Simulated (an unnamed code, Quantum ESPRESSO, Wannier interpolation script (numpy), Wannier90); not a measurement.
# Fe4N: Hall response at cheaper and tighter settings, part 3 of 3

Aim: repeat the whole chain for Fe4N with tighter settings, and see what each step buys.

unnamed code; PBE, plane waves, spinors with spin–orbit coupling; Wannier interpolation.

So far. Step 8 (Self-consistent run, the unnamed code): The run ends ferromagnetic, in the typed pattern. Step 8 (Self-consistent run, the unnamed code): Against the run before, the free energy moves by -140 meV an atom.

### Step 10. Sums over the zone

Level of this step: Wannier interpolation of PBE plane-wave DFT on spinors with spin-orbit coupling, norm-conserving fully relativistic potentials; rigid bands, intrinsic parts; majority spin along the axis (Wannier interpolation script (numpy)).

The script again builds its own model from the overlaps and sums it.

berry.in

```
seed = w
model = projections
fermi_energy = 19.10621
temperature = 300
threads = 16
electrons = 37
moments = -0.000 0.000 1.980  0.000 0.000 1.979  0.000 0.000 1.980  0.000 0.000 2.833  -0.000 0.000 0.802
meshes = 25 25 25  55 55 55  85 85 85
reduce_mesh = true
outer_window = 0.54 66.91
frozen_window = 0.54 23.11
subspace_iterations = 15
spread_steps = 150
start = atomic
broadening = 0.2
plane = -0.0 -0.5 -0.5  0 1 0  0 0 1
plane_points = 61
node_window = 0.2
node_mesh = 10
tight_binding_limit = true
bands_file = bands.tsv
path = 0 0 0  0 0.5 0  0.5 0.5 0  0 0 0  0.5 0.5 0.5  0 0.5 0
check_window = 1.5
```

Command:

```sh
python berry.py berry.in
```

The log of the run:

```text
Wannier interpolation of Berry-phase quantities

 bands 178, functions 80, k-points 125 (5 5 5), neighbours 6
 states in the outer window: 138 to 145; frozen: 49 to 51
 subspace: Omega_I = 44.5897 A^2 after 15 iterations; least singular value of the projections 6.70e-02; spread descent 31 steps; share on the trial orbitals 0.9922
 total spread 73.3383 A^2
   n      centre (A)                     spread (A^2)
   1    0.0000    1.8368    1.8368     1.4448
   2    0.0000    1.8368    1.8368     1.4600
   3    1.8368    1.8368    0.0000     1.4451
   4    1.8368    1.8368    0.0000     1.4604
   5    1.8368    0.0000    1.8368     1.4448
   6    1.8368    0.0000    1.8368     1.4600
[...]
sums are averaged over 16 operations of the point group (8 with time reversal)
 Fermi level of the model for 37 electrons at 300 K: 19.1128 eV (+7 meV from the typed one)

 bands on the path within 1.5 eV of the Fermi level: miss against the run's own, r.m.s. 2.8 meV, largest 32 meV (2421 levels)
 model ready after 95 s

 anomalous Hall conductivity at the Fermi level (S/cm)
   mesh            T = 0: yz          zx          xy    |  T: yz          zx          xy       seconds   points summed
   25   25   25          0.0         0.0     -1070.5  |         0.0         0.0     -1221.5      27.4     15625
   55   55   55          0.0         0.0     -1263.3  |         0.0         0.0     -1405.7      27.2     15750
   85   85   85          0.0         0.0     -1208.9  |         0.0         0.0     -1307.5      85.7     50625
 mesh 25 25 25: spin Hall z:xy x:yz y:zx      69.5    -113.9    -145.1; orbital    2372.0    2391.2    2461.6; Nernst   0.000   0.000  -0.225
 mesh 55 55 55: spin Hall z:xy x:yz y:zx      93.2    -131.3    -116.0; orbital    2386.9    2411.0    2464.0; Nernst   0.000   0.000   0.954
 mesh 85 85 85: spin Hall z:xy x:yz y:zx      79.6    -127.0    -114.8; orbital    2380.9    2404.9    2455.7; Nernst   0.000   0.000   0.453
 without the off-diagonal position elements, mesh 55 55 55, at T:         0.0         0.0     -1405.8
 largest part removed by the averaging on the shifted mesh 25 25 25 (noise of model and mesh): ahc 37, shc 43, ohc 41

 at the Fermi level, T = 300 K: states below 37.000, density of states 7.562 /eV a cell
 anomalous Nernst conductivity yz zx xy (A/(m K)):     0.000     0.000     0.453
 plasma energies xx yy zz (eV):    4.258    4.258    4.270
 spin moment of the model (muB):    0.000    0.000    9.059
 orbital moment about the atoms (muB):   0.0000   0.0000   0.2651
 spin Hall conductivity ((hbar/e) S/cm); rows current, columns field
   x         0.0        0.0        0.0
             0.0        0.0     -127.0
             0.0      114.8        0.0
   y         0.0        0.0      127.0
             0.0        0.0        0.0
          -114.8        0.0        0.0
   z         0.0       79.6        0.0
           -79.6        0.0        0.0
             0.0        0.0        0.0
 orbital (atom-centred) Hall conductivity ((hbar/e) S/cm); rows current, columns field
   x         0.0        0.0        0.0
             0.0        0.0     2404.9
             0.0    -2455.7        0.0
   y         0.0        0.0    -2404.9
             0.0        0.0        0.0
          2455.7        0.0        0.0
   z         0.0     2380.9        0.0
         -2380.9        0.0        0.0
             0.0        0.0        0.0
[...]
curvature map on 61 x 61 points: largest |Omega| x y z (A^2)        0.0    48551.1    63343.7

 touching points of neighbouring bands within 0.2 eV: 40 found (59 s; the search isn't exhaustive)
    k (fractional)              lower band  E-EF (eV)  Chern number
   0.0000   0.0000   0.0167       38       0.117 line or unresolved
   0.2244   0.2244   0.2165       36       0.034 line or unresolved
  -0.1860   0.1928   0.2253       36       0.027 line or unresolved
   0.1928  -0.1860   0.2253       36       0.027 line or unresolved
  -0.1752  -0.3976   0.0000       38       0.075 line or unresolved
  -0.3976  -0.1752   0.0000       38       0.075 line or unresolved
  -0.1928  -0.1860   0.2253       36       0.027 line or unresolved
  -0.0001  -0.0001   0.2454       38       0.135 line or unresolved
   0.2761   0.0000   0.3285       38       0.028 line or unresolved
   0.0000   0.2761   0.3285       38       0.028 line or unresolved
  -0.2892  -0.2873   0.0000       37      -0.039 line or unresolved
  -0.1835   0.0000  -0.2837       37      -0.162       -1
   0.0000  -0.1835  -0.2837       37      -0.162       -1
   0.1574   0.1867   0.1936       37       0.029 line or unresolved
   0.1867   0.1574   0.1936       37       0.029 line or unresolved
   0.2051   0.3927  -0.3684       38       0.157 line or unresolved
   0.3927   0.2051  -0.3684       38       0.157 line or unresolved
   0.0000   0.0000  -0.0167       38       0.117 line or unresolved
  -0.3090  -0.3090   0.0342       36      -0.060 line or unresolved
   0.0002  -0.0002  -0.2454       38       0.135 line or unresolved
  -0.2149   0.0000  -0.2309       37      -0.115 line or unresolved
   0.0000  -0.2149  -0.2309       37      -0.115 line or unresolved
  -0.3646   0.3646   0.1943       38       0.190 line or unresolved
   0.3646  -0.3646   0.1943       38       0.190 line or unresolved
  -0.3557   0.1958   0.3702       38       0.190 line or unresolved
   0.1958  -0.3557   0.3702       38       0.190 line or unresolved
   0.2871   0.1497  -0.1932       37       0.026 line or unresolved
   0.1497   0.2871  -0.1932       37       0.026 line or unresolved
   0.1835   0.0000   0.2837       37      -0.162       +1
   0.0000   0.1835   0.2837       37      -0.162       +1
  -0.5000   0.3233  -0.2726       36      -0.199 line or unresolved
   0.3233  -0.5000  -0.2726       36      -0.199 line or unresolved
   0.1506   0.2785   0.1156       37      -0.017 line or unresolved
   0.2785   0.1506   0.1156       37      -0.017 line or unresolved
  -0.1114   0.3001  -0.2406       37       0.026 line or unresolved
   0.3001  -0.1114  -0.2406       37       0.026 line or unresolved
   0.1497  -0.2871   0.1932       37       0.026 line or unresolved
  -0.2871   0.1497   0.1932       37       0.026 line or unresolved
   0.1561   0.0000   0.1604       38       0.124 line or unresolved
   0.0000   0.1561   0.1604       38       0.124 line or unresolved

 done after 364 s
```

The job ended after 6.1 min (16 threads of Arm Neoverse V2, shared host; peak memory 2.2 GiB; 44 min of CPU time).

The model follows the run's bands within 1.5 eV of the Fermi energy to 2.8 meV r.m.s. and 32 meV at worst, inside the 50 and 400 meV that were set as limits.

On the meshes from coarse to fine the Hall conductivity along the spin axis at 300 K reads -1221, -1406 and -1308 S/cm. The last step changes it by about 8 %.

On the meshes from coarse to fine the spin Hall component z:xy at 300 K reads 70, 93 and 80 (hbar/e) S/cm. The last step changes it by about 17 %, so the sum is not converged.

### Step 11. Side by side

| run | Hall conductivity along the spin axis (S/cm) | spin Hall conductivity ((hbar/e) S/cm) | miss along the path near the Fermi energy, r.m.s. (eV) |
| --- | --- | --- | --- |
| 860 eV, SCF 5×5×5, Wannier 3×3×3 | -1551 | 8 | 0.0256 |
| 980 eV, SCF 6×6×6, Wannier 4×4×4 | -1349 | -4 | 0.00464 |
| 1220 eV, SCF 7×7×7, Wannier 5×5×5 | -1308 | 80 | 0.00282 |

The runs together. Anomalous Hall conductivity against shift of the Fermi energy, zero at the neutral filling:

```csv
shift of the Fermi energy (eV),"860 eV, SCF 5×5×5, Wannier 3×3×3 (S/cm)","980 eV, SCF 6×6×6, Wannier 4×4×4 (S/cm)","1220 eV, SCF 7×7×7, Wannier 5×5×5 (S/cm)"
-1.50,-643,-343,-482
-1.35,-837,-1034,-994
-1.20,-95.2,-78.6,-169
-1.05,-216,61.5,-51.8
-0.95,-501,-373,-52.9
-0.80,-686,-523,-762
-0.65,-319,-796,-838
-0.50,-141,-268,-253
-0.35,-157,-267,-552
-0.20,-1147,-968,-1031
-0.05,-1456,-1491,-1318
0.00,-1551,-1349,-1308
0.05,-1704,-1262,-1344
0.20,-861,-994,-894
0.35,-551,-715,-628
0.50,-638,-773,-751
0.65,-778,-698,-791
0.80,-685,-581,-578
0.95,-352,-577,-437
1.05,-107,-389,-246
1.20,-446,-191,-444
1.35,-697,-986,-783
1.50,151,-180,30.9
```

### Step 12. What came out

```
Hall conductivity along the spin axis, 860 eV, SCF 5×5×5, Wannier 3×3×3  : -1551 S/cm
Hall conductivity along the spin axis, 980 eV, SCF 6×6×6, Wannier 4×4×4  : -1349 S/cm
Hall conductivity along the spin axis, 1220 eV, SCF 7×7×7, Wannier 5×5×5 : -1308 S/cm
```

What this shows: From the first to the last of the runs compared the Hall conductivity along the spin axis goes from -1551 to -1308 S/cm; the last two runs differ by about 41, less than the last mesh step of their own sums (98), so at the Fermi energy no effect of these settings is shown. In doubt for 860 eV, SCF 5×5×5, Wannier 3×3×3: the spin Hall value (on the coarsest mesh the averaging over the point group removed a part that isn't small against it). In doubt for 980 eV, SCF 6×6×6, Wannier 4×4×4: the spin Hall value (on the coarsest mesh the averaging over the point group removed a part that isn't small against it). In doubt for 1220 eV, SCF 7×7×7, Wannier 5×5×5: the spin Hall value (not converged in the mesh). The key l_leaves_out is set in some of the runs alone, so the orbital Hall values in their logs rest on different operators. The spin Hall value goes 8? → -4? → 80? (? marks a value in doubt). Some of the Wannier steps also ran the program's own minimisation, which isn't used in the sums. Even the last cutoff lies under the one recommended for the potentials. The net moment goes 9.07 → 9.29 → 8.97 μB, and the miss along the path 26 → 4.6 → 2.8 meV. Only the intrinsic part is computed; wherever there are carriers, scattering adds side-jump and skew parts of either sign. The typed magnetic state was kept; it was not shown to be the lowest, and a real sample may order otherwise. The cell comes from a database of computed structures and need not be a phase that has been made.

[Logs and program files are shortened in this print: banners, set-up blocks, solver, clock and traceback lines can be left out without a mark of their own.]

[Logs are printed without paths, hosts, clocks, repeated set-up lines and the standing remarks that a program may print on its own settings, such as how far it seeks lower states.]

[Hosts, paths, dates, database ids (printed as entryN), source tags and the programs' standing remarks are cut or masked in the printed files.]

[Where a cell is said to come from a database of computed structures, the database is the Materials Project.]

[Lattice constants of own cells that a recipe calls measured were typed without a cited source.]

[This study's Quantum ESPRESSO runs used version 7.5.]
